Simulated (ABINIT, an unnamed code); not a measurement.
# CaO (Lime): Bethe-Salpeter spectra with ABINIT, part 2 of 3

Wanted: excitons and ε₂ of CaO (Lime), with cost.

ABINIT 10.8.3 and the unnamed code; PBE and many-body steps on it, plane waves. Known limits of the many-body steps: not at the basis limit; bindings not settled in the k mesh.

So far. Step 4 (Self-energy, 6×6×6 mesh, 160 bands, screening to 239.5 …): The gap on the mesh goes from 3.66 eV to 5.84 eV, a correction of +2.17 eV. Step 6 (Dielectric constant by perturbation theory): The field response gives a mean ε∞ of 3.79, which the model screening below takes as its input.

### Step 7. Model screening

This step: ABINIT 10.8.3; Bethe-Salpeter equation on PBE with a scissors shift, plane waves, norm-conserving pseudopotentials.

run.abi

```
acell 3*1.0 Angstrom
rprim 
  -0.000000000000 2.406500000000 2.406500000000
  2.406500000000 -0.000000000000 2.406500000000
  2.406500000000 2.406500000000 -0.000000000000
ntypat 2
znucl 20 8
natom 2
typat 1 2
xred 
  0.000000000000 0.000000000000 0.000000000000
  0.500000000000 0.500000000000 0.500000000000
pp_dirpath "pseudos"
pseudos "Ca.upf, O.upf"
ecut 36
ngkpt 6 6 6
nshiftk 1
shiftk 0 0 0
kptopt 1
chksymbreak 0
istwfk *1
occopt 1
irdwfk 1
optdriver 99
bs_calctype 1
mbpt_sciss 2.173 eV
bs_loband 6
nband 11
bs_exchange_term 1
bs_coulomb_term 21
bs_coupling 0
bs_algorithm 2
bs_freq_mesh 0 12 0.1 eV
zcut 0.15 eV
ecuteps 4
ecutwfn 18
inclvkb 2
mdf_epsinf 3.79
irdden 1
bs_haydock_niter 300
bs_haydock_tol -0.02 0
indata_prefix "in"
outdata_prefix "out"
tmpdata_prefix "tmp"
```

On the command line:

```console
OMP_NUM_THREADS=1 mpirun -n 8 abinit run.abi > log
```

Numbers of over 12 decimals in the logs are rounded to 6 here.

What it wrote:

```text
.Version 10.8.3 of ABINIT. v10.8.2 released Aug 2026.

 Symmetries : space group Fm -3 m (#225); Bravais cF (face-center cubic)
[... echo of the input left out ...]
== DATASET  1 ==================================================================
-   mpi_nproc: 8, omp_nthreads: 1 (-1 if OMP is not activated)

--- !DatasetInfo
iteration_state: {dtset: 1, }
dimensions: {natom: 2, nkpt: 16, mband: 11, nsppol: 1, nspinor: 1, nspden: 1, mpw: 701, }
cutoff_energies: {ecut:  18.0, pawecutdg:  -1.0, }
electrons: {nelect:   1.60000000E+01, charge:   0.00000000E+00, occopt:   1.00000000E+00, tsmear:   1.00000000E-02, }

 Exciton: Calculation of dielectric properties by solving the Bethe-Salpeter equation
 in frequency domain and reciprocal space on a transitions basis set.
 Based on a program developed by L. Reining, V. Olevano, F. Sottile,
 S. Albrecht, and G. Onida. Incorporated in ABINIT by M. Giantomassi.

.Using double precision arithmetic ; gwpc =  8

[... cell and pseudopotentials left out ...]
--------------------------------------------------------------------------------

 ==== K-mesh for the wavefunctions ====
 Number of points in the irreducible wedge :    16
[... list of points left out ...]
 Together with 48 symmetry operations and time-reversal symmetry
 yields   216 points in the full Brillouin Zone.

 ==== Q-mesh for the screening function ====
 Number of points in the irreducible wedge :    16
[... list of points left out ...]
 Together with 48 symmetry operations and time-reversal symmetry
 yields   216 points in the full Brillouin Zone.

 vcoul_init : cutoff-mode = AUXILIARY_FUNCTION
 q-points for optical limit:   1
     1)      0.000010    0.000020    0.000030
 setmesh: FFT mesh size selected  =    18x   18x   18
[...]
q = (  0.000000  0.835746  0.000000) [r.l.u.]
 q = (  0.000000  0.000000  0.835746) [r.l.u.]
 q = (  0.000000  0.723777  0.723777) [r.l.u.]
 q = (  0.723777  0.000000  0.723777) [r.l.u.]
 q = (  0.723777  0.723777  0.000000) [r.l.u.]
 Number of electrons calculated from density =   15.9898; Expected =   16.0000
 average of density, n =  0.085008
 r_s =    1.4109
 omega_plasma =   28.1245 [eV]

. Writing resonant excitonic Hamiltonian on file out_BSR; file size=   0.03 [Gb].
 Writing KS-RPA macroscopic dielectric function without local fields to file: out_RPA_NLF_MDF
 Writing GW-RPA macroscopic dielectric function without local fields to file: out_GW_NLF_MDF
 >>> Haydock algorithm converged twice within haydock_tol=  -2.00E-02 after less than 100 iterations.
 >>> Haydock algorithm converged twice within haydock_tol=  -2.00E-02 after less than 100 iterations.
 >>> Haydock algorithm converged twice within haydock_tol=  -2.00E-02 after 105 iterations.
 >>> Haydock algorithm converged twice within haydock_tol=  -2.00E-02 after less than 100 iterations.
 >>> Haydock algorithm converged twice within haydock_tol=  -2.00E-02 after less than 100 iterations.
 >>> Haydock algorithm converged twice within haydock_tol=  -2.00E-02 after 129 iterations.
 Writing EXC Macroscopic dielectric function to file: out_EXC_MDF

 Macroscopic dielectric function:
 omega [eV] <KS_RPA_nlf>  <GW_RPA_nlf>  <BSE>
   0.0000   2.6730   0.0000   2.2649   0.0000   2.4765   0.0000
   0.1000   2.6734   0.0012   2.2651   0.0005   2.4767   0.0008
   0.2000   2.6746   0.0024   2.2656   0.0010   2.4775   0.0016
[...]
0.8000   2.6993   0.0101   2.2753   0.0039   2.4934   0.0065
   0.9000   2.7065   0.0115   2.2781   0.0045   2.4980   0.0073

== END DATASET(S) ==============================================================
================================================================================

 -outvars: echo values of variables after computation  --------
           etotal      0.0000000000E+00
            nband          11
             nkpt          16
          spgroup         225
 [... the other variables as echoed above ...]

 Calculation completed.
```

Numbers from this step:

| Item | Value |
| --- | --- |
| direct gap of the transition levels | 6.209 eV |
| transitions in the window | 1944 |
| Coulomb term of one mesh cell | 0.5931 eV |

### Step 8. Empty states on the mesh, 8×8×8 mesh, 22 bands

This step: DFT, PBE, plane waves, norm-conserving pseudopotentials.

run.abi

```
acell 3*1.0 Angstrom
rprim 
  -0.000000000000 2.406500000000 2.406500000000
  2.406500000000 -0.000000000000 2.406500000000
  2.406500000000 2.406500000000 -0.000000000000
ntypat 2
znucl 20 8
natom 2
typat 1 2
xred 
  0.000000000000 0.000000000000 0.000000000000
  0.500000000000 0.500000000000 0.500000000000
pp_dirpath "pseudos"
pseudos "Ca.upf, O.upf"
ecut 36
ngkpt 8 8 8
nshiftk 1
shiftk 0.11 0.21 0.31
kptopt 3
chksymbreak 0
iscf -2
irdden 1
istwfk *1
nband 22
nbdbuf 4
tolwfr 1e-09
nstep 60
prtvol 0
indata_prefix "in"
outdata_prefix "out"
tmpdata_prefix "tmp"
```

What it wrote:

```text
.Version 10.8.3 of ABINIT. v10.8.2 released Aug 2026.

 Symmetries : space group Fm -3 m (#225); Bravais cF (face-center cubic)
[... echo of the input left out ...]
== DATASET  1 ==================================================================
-   mpi_nproc: 8, omp_nthreads: 1 (-1 if OMP is not activated)

--- !DatasetInfo
iteration_state: {dtset: 1, }
dimensions: {natom: 2, nkpt: 512, mband: 22, nsppol: 1, nspinor: 1, nspden: 1, mpw: 1959, }
cutoff_energies: {ecut:  36.0, pawecutdg:  -1.0, }
[...]
-1.19833   -0.49187   -0.49139   -0.49135   -0.38158    0.18418    0.18557    0.18584
   0.36135    0.41421    0.41576    0.41615    0.47025    0.47123    0.73903    1.00429
   1.00506    1.00816    1.16774    1.18739    1.19602    1.21222
 prteigrs : prtvol=0 or 1, do not print more k-points.

== END DATASET(S) ==============================================================
================================================================================

 -outvars: echo values of variables after computation  --------
            nband          22
             nkpt         512
          spgroup         225
 [... the other variables as echoed above ...]

 Calculation completed.
```

Numbers from this step:

```
gap                                                           : 3.692 eV
k of the valence top                                          : 0.0138, 0.0263, 0.0388
k of the conduction bottom                                    : 0.0138, -0.4737, -0.4612
least direct gap                                              : 4.063 eV
k points computed                                             : 512
lowest point of the top converged band, above the valence top : 18.40 eV
```

On this mesh the gap is 3.692 eV.

### Step 9. Denser, shifted k mesh (8×8×8)

This step: Bethe-Salpeter equation on PBE with a scissors shift, plane waves, norm-conserving pseudopotentials.

run.abi: that of step 8 with these lines changed.

```diff
@@ -20,10 +20,23 @@
 chksymbreak 0
-iscf -2
+istwfk *1
+occopt 1
+irdwfk 1
+optdriver 99
+bs_calctype 1
+mbpt_sciss 2.173 eV
+bs_loband 6
+nband 12
+bs_exchange_term 1
+bs_coulomb_term 21
+bs_coupling 0
+bs_algorithm 2
+bs_freq_mesh 0 12 0.1 eV
+zcut 0.15 eV
+ecuteps 3
+ecutwfn 18
+inclvkb 2
+mdf_epsinf 3.79
 irdden 1
-istwfk *1
-nband 22
-nbdbuf 4
-tolwfr 1e-09
-nstep 60
-prtvol 0
+bs_haydock_niter 300
+bs_haydock_tol -0.02 0
 indata_prefix "in"
```

What it wrote:

```text
.Version 10.8.3 of ABINIT. v10.8.2 released Aug 2026.

 Symmetries : space group Fm -3 m (#225); Bravais cF (face-center cubic)
[... echo of the input left out ...]
== DATASET  1 ==================================================================
-   mpi_nproc: 8, omp_nthreads: 1 (-1 if OMP is not activated)

--- !DatasetInfo
iteration_state: {dtset: 1, }
dimensions: {natom: 2, nkpt: 512, mband: 12, nsppol: 1, nspinor: 1, nspden: 1, mpw: 695, }
cutoff_energies: {ecut:  18.0, pawecutdg:  -1.0, }
electrons: {nelect:   1.60000000E+01, charge:   0.00000000E+00, occopt:   1.00000000E+00, tsmear:   1.00000000E-02, }

 Exciton: Calculation of dielectric properties by solving the Bethe-Salpeter equation
 in frequency domain and reciprocal space on a transitions basis set.
 Based on a program developed by L. Reining, V. Olevano, F. Sottile,
 S. Albrecht, and G. Onida. Incorporated in ABINIT by M. Giantomassi.

.Using double precision arithmetic ; gwpc =  8

[... cell and pseudopotentials left out ...]
--------------------------------------------------------------------------------

 ==== K-mesh for the wavefunctions ====
 Number of points in the irreducible wedge :   512
[... list of points left out ...]
 Together with 48 symmetry operations and time-reversal symmetry
 yields   512 points in the full Brillouin Zone.

 ==== Q-mesh for the screening function ====
 Number of points in the irreducible wedge :    29
[... list of points left out ...]
 Together with 48 symmetry operations and time-reversal symmetry
 yields   512 points in the full Brillouin Zone.

 vcoul_init : cutoff-mode = AUXILIARY_FUNCTION
 q-points for optical limit:   1
     1)      0.000010    0.000020    0.000030
 setmesh: FFT mesh size selected  =    18x   18x   18
[...]
q = (  0.835746  0.000000  0.000000) [r.l.u.]
 q = (  0.000000  0.835746  0.000000) [r.l.u.]
 q = (  0.000000  0.000000  0.835746) [r.l.u.]
 q = (  0.000000  0.723777  0.723777) [r.l.u.]
 q = (  0.723777  0.000000  0.723777) [r.l.u.]
 q = (  0.723777  0.723777  0.000000) [r.l.u.]
 Number of electrons calculated from density =   15.9898; Expected =   16.0000
 average of density, n =  0.085008
 r_s =    1.4109
 omega_plasma =   28.1245 [eV]

. Writing resonant excitonic Hamiltonian on file out_BSR; file size=   0.28 [Gb].
 Writing KS-RPA macroscopic dielectric function without local fields to file: out_RPA_NLF_MDF
 Writing GW-RPA macroscopic dielectric function without local fields to file: out_GW_NLF_MDF
 >>> Haydock algorithm converged twice within haydock_tol=  -2.00E-02 after 123 iterations.
 >>> Haydock algorithm converged twice within haydock_tol=  -2.00E-02 after 123 iterations.
 >>> Haydock algorithm converged twice within haydock_tol=  -2.00E-02 after 130 iterations.
 >>> Haydock algorithm converged twice within haydock_tol=  -2.00E-02 after 117 iterations.
 >>> Haydock algorithm converged twice within haydock_tol=  -2.00E-02 after 129 iterations.
 >>> Haydock algorithm converged twice within haydock_tol=  -2.00E-02 after 125 iterations.
 Writing EXC Macroscopic dielectric function to file: out_EXC_MDF

 Macroscopic dielectric function:
 omega [eV] <KS_RPA_nlf>  <GW_RPA_nlf>  <BSE>
   0.0000   2.8828   0.0000   2.4373   0.0000   2.7637   0.0000
   0.1000   2.8832   0.0013   2.4374   0.0005   2.7640   0.0010
   0.2000   2.8845   0.0025   2.4380   0.0010   2.7650   0.0019
[...]
0.8000   2.9102   0.0105   2.4484   0.0042   2.7847   0.0080
   0.9000   2.9177   0.0119   2.4514   0.0048   2.7904   0.0091

== END DATASET(S) ==============================================================
================================================================================

 -outvars: echo values of variables after computation  --------
           etotal      0.0000000000E+00
            nband          12
             nkpt         512
          spgroup         225
 [... the other variables as echoed above ...]

 Calculation completed.
```

This step gave:

```
direct gap of the transition levels : 6.236 eV
transitions in the window           : 6144
Coulomb term of one mesh cell       : 0.4448 eV
```

Mean over the three Cartesian directions of q; broadening 0.15 eV; transition window only. Limits: finite bands, cutoff and mesh; exciton not shown settled in the k mesh. The ε₂ by photon energy; read off at these points:

| photon energy (eV) | BSE | no electron-hole interaction | Kohn-Sham, no shift |
| --- | --- | --- | --- |
| 0.00 | 0 | 0 | 0 |
| 0.30 | 0.0029 | 0.0016 | 0.0038 |
| 0.60 | 0.0059 | 0.0031 | 0.00773 |
| 1.00 | 0.0102 | 0.0053 | 0.0134 |
| 1.30 | 0.0136 | 0.0071 | 0.0182 |
| 1.60 | 0.0174 | 0.0089 | 0.0237 |
| 1.90 | 0.0217 | 0.0109 | 0.0302 |
| 2.30 | 0.0285 | 0.0139 | 0.0413 |
| 2.60 | 0.0346 | 0.0165 | 0.0528 |
| 2.90 | 0.0422 | 0.0194 | 0.0688 |
| 3.20 | 0.0517 | 0.0228 | 0.0935 |
| 3.50 | 0.064 | 0.0268 | 0.139 |
| 3.90 | 0.0876 | 0.0334 | 0.357 |
| 4.20 | 0.115 | 0.0399 | 0.845 |
| 4.50 | 0.157 | 0.0483 | 1.40 |
| 4.80 | 0.233 | 0.0595 | 1.87 |
| 5.10 | 0.400 | 0.0757 | 2.30 |
| 5.50 | 1.49 | 0.113 | 2.59 |
| 5.80 | 4.28 | 0.177 | 3.00 |
| 6.10 | 3.72 | 0.400 | 2.81 |
| 6.40 | 4.58 | 0.889 | 3.16 |
| 6.50 | 5.12 | 1.11 | 3.36 |
| 6.80 | 4.52 | 1.49 | 3.54 |
| 6.90 | 5.12 | 1.67 | 3.43 |
| 7.10 | 4.48 | 2.14 | 3.13 |
| 7.40 | 3.84 | 2.36 | 3.03 |
| 7.70 | 3.60 | 2.63 | 3.89 |
| 7.90 | 4.22 | 2.96 | 4.15 |
| 8.00 | 4.18 | 3.01 | 4.21 |
| 8.40 | 3.47 | 2.95 | 4.24 |
| 8.70 | 3.01 | 3.42 | 3.83 |
| 9.00 | 3.77 | 3.52 | 3.70 |
| 9.30 | 3.20 | 3.08 | 4.84 |
| 9.60 | 2.60 | 3.10 | 4.95 |
| 10.00 | 2.57 | 4.14 | 3.15 |
| 10.30 | 2.85 | 4.25 | 1.88 |
| 10.60 | 3.23 | 4.25 | 1.23 |
| 10.90 | 2.08 | 3.78 | 0.561 |
| 11.30 | 1.28 | 4.12 | 0.233 |
| 11.60 | 0.948 | 5.09 | 0.147 |
| 11.90 | 0.566 | 4.43 | 0.106 |

### Step 10. Empty states on the mesh, 12×12×12 mesh, 22 bands

This step: DFT, PBE, plane waves, norm-conserving pseudopotentials.

run.abi

```
acell 3*1.0 Angstrom
rprim 
  -0.000000000000 2.406500000000 2.406500000000
  2.406500000000 -0.000000000000 2.406500000000
  2.406500000000 2.406500000000 -0.000000000000
ntypat 2
znucl 20 8
natom 2
typat 1 2
xred 
  0.000000000000 0.000000000000 0.000000000000
  0.500000000000 0.500000000000 0.500000000000
pp_dirpath "pseudos"
pseudos "Ca.upf, O.upf"
ecut 36
ngkpt 12 12 12
nshiftk 1
shiftk 0.11 0.21 0.31
kptopt 3
chksymbreak 0
iscf -2
irdden 1
istwfk *1
nband 22
nbdbuf 4
tolwfr 1e-09
nstep 60
prtvol 0
indata_prefix "in"
outdata_prefix "out"
tmpdata_prefix "tmp"
```

What it wrote:

```text
.Version 10.8.3 of ABINIT. v10.8.2 released Aug 2026.

 Symmetries : space group Fm -3 m (#225); Bravais cF (face-center cubic)
[... echo of the input left out ...]
== DATASET  1 ==================================================================
-   mpi_nproc: 8, omp_nthreads: 1 (-1 if OMP is not activated)

--- !DatasetInfo
iteration_state: {dtset: 1, }
dimensions: {natom: 2, nkpt: 1728, mband: 22, nsppol: 1, nspinor: 1, nspden: 1, mpw: 1964, }
cutoff_energies: {ecut:  36.0, pawecutdg:  -1.0, }
[...]
-1.19835   -0.49157   -0.49136   -0.49133   -0.38191    0.18525    0.18587    0.18599
   0.36026    0.41463    0.41532    0.41550    0.46997    0.47040    0.73804    1.00631
   1.00665    1.00804    1.17800    1.18973    1.19373    1.21252
 prteigrs : prtvol=0 or 1, do not print more k-points.

== END DATASET(S) ==============================================================
================================================================================

 -outvars: echo values of variables after computation  --------
            nband          22
             nkpt        1728
          spgroup         225
 [... the other variables as echoed above ...]

 Calculation completed.
```

This step gave:

```yaml
gap: 3.676 eV
k_of_the_valence_top: 0.0092, 0.0175, 0.0258
k_of_the_conduction_bottom: 0.0092, -0.4825, -0.4742
least_direct_gap: 4.049 eV
k_points_computed: 1728
lowest_point_of_the_top_converged_band_above_the_valence_top: 18.32 eV
```

On this mesh the gap is 3.676 eV.

### Step 11. Denser, shifted k mesh (12×12×12)

This step: Bethe-Salpeter equation on PBE with a scissors shift, plane waves, norm-conserving pseudopotentials.

run.abi: that of step 10 with these lines changed.

```diff
@@ -20,10 +20,23 @@
 chksymbreak 0
-iscf -2
+istwfk *1
+occopt 1
+irdwfk 1
+optdriver 99
+bs_calctype 1
+mbpt_sciss 2.173 eV
+bs_loband 7
+nband 10
+bs_exchange_term 1
+bs_coulomb_term 21
+bs_coupling 0
+bs_algorithm 2
+bs_freq_mesh 0 12 0.1 eV
+zcut 0.15 eV
+ecuteps 3
+ecutwfn 18
+inclvkb 2
+mdf_epsinf 3.79
 irdden 1
-istwfk *1
-nband 22
-nbdbuf 4
-tolwfr 1e-09
-nstep 60
-prtvol 0
+bs_haydock_niter 300
+bs_haydock_tol -0.02 0
 indata_prefix "in"
```

What it wrote:

```text
.Version 10.8.3 of ABINIT. v10.8.2 released Aug 2026.

 Symmetries : space group Fm -3 m (#225); Bravais cF (face-center cubic)
[... echo of the input left out ...]
== DATASET  1 ==================================================================
-   mpi_nproc: 8, omp_nthreads: 1 (-1 if OMP is not activated)

--- !DatasetInfo
iteration_state: {dtset: 1, }
dimensions: {natom: 2, nkpt: 1728, mband: 10, nsppol: 1, nspinor: 1, nspden: 1, mpw: 700, }
cutoff_energies: {ecut:  18.0, pawecutdg:  -1.0, }
[...]
0.1000   2.2470   0.0010   1.9270   0.0004   2.1037   0.0007
   0.2000   2.2480   0.0020   1.9274   0.0008   2.1044   0.0013
[...]
0.8000   2.2686   0.0084   1.9353   0.0032   2.1178   0.0055
   0.9000   2.2745   0.0096   1.9376   0.0036   2.1217   0.0062

== END DATASET(S) ==============================================================
================================================================================

 -outvars: echo values of variables after computation  --------
           etotal      0.0000000000E+00
            nband          10
             nkpt        1728
          spgroup         225
 [... the other variables as echoed above ...]

 Calculation completed.
```

This step gave:

| Item | Value |
| --- | --- |
| direct gap of the transition levels | 6.221 eV |
| transitions in the window | 6912 |
| Coulomb term of one mesh cell | 0.2965 eV |

(Part 2 of 3 ends here.)

[Paths, hosts, dates, memory and timing lines, banners, echoed tables and standing remarks are left out of the program output.]

[Logs are printed without paths, hosts, clocks, repeated set-up lines and the standing remarks that a program may print on its own settings, such as how far it seeks lower states.]

[Runs of the session that timed out or met a known fault of the program may be left out.]

[Hosts, paths, dates, database ids (printed as entryN), source tags and the programs' standing remarks are cut or masked in the printed files.]

[G0W0 gaps are taken among the corrected bands and points alone; a level outside them can change the order at an edge.]

[Where the unnamed code stands beside ABINIT at settings called matched, ABINIT's density can come from a denser mesh and the files from another edition; pairs whose starting gaps differed by over 0.03 eV were left out, so agreement reads better than it is.]
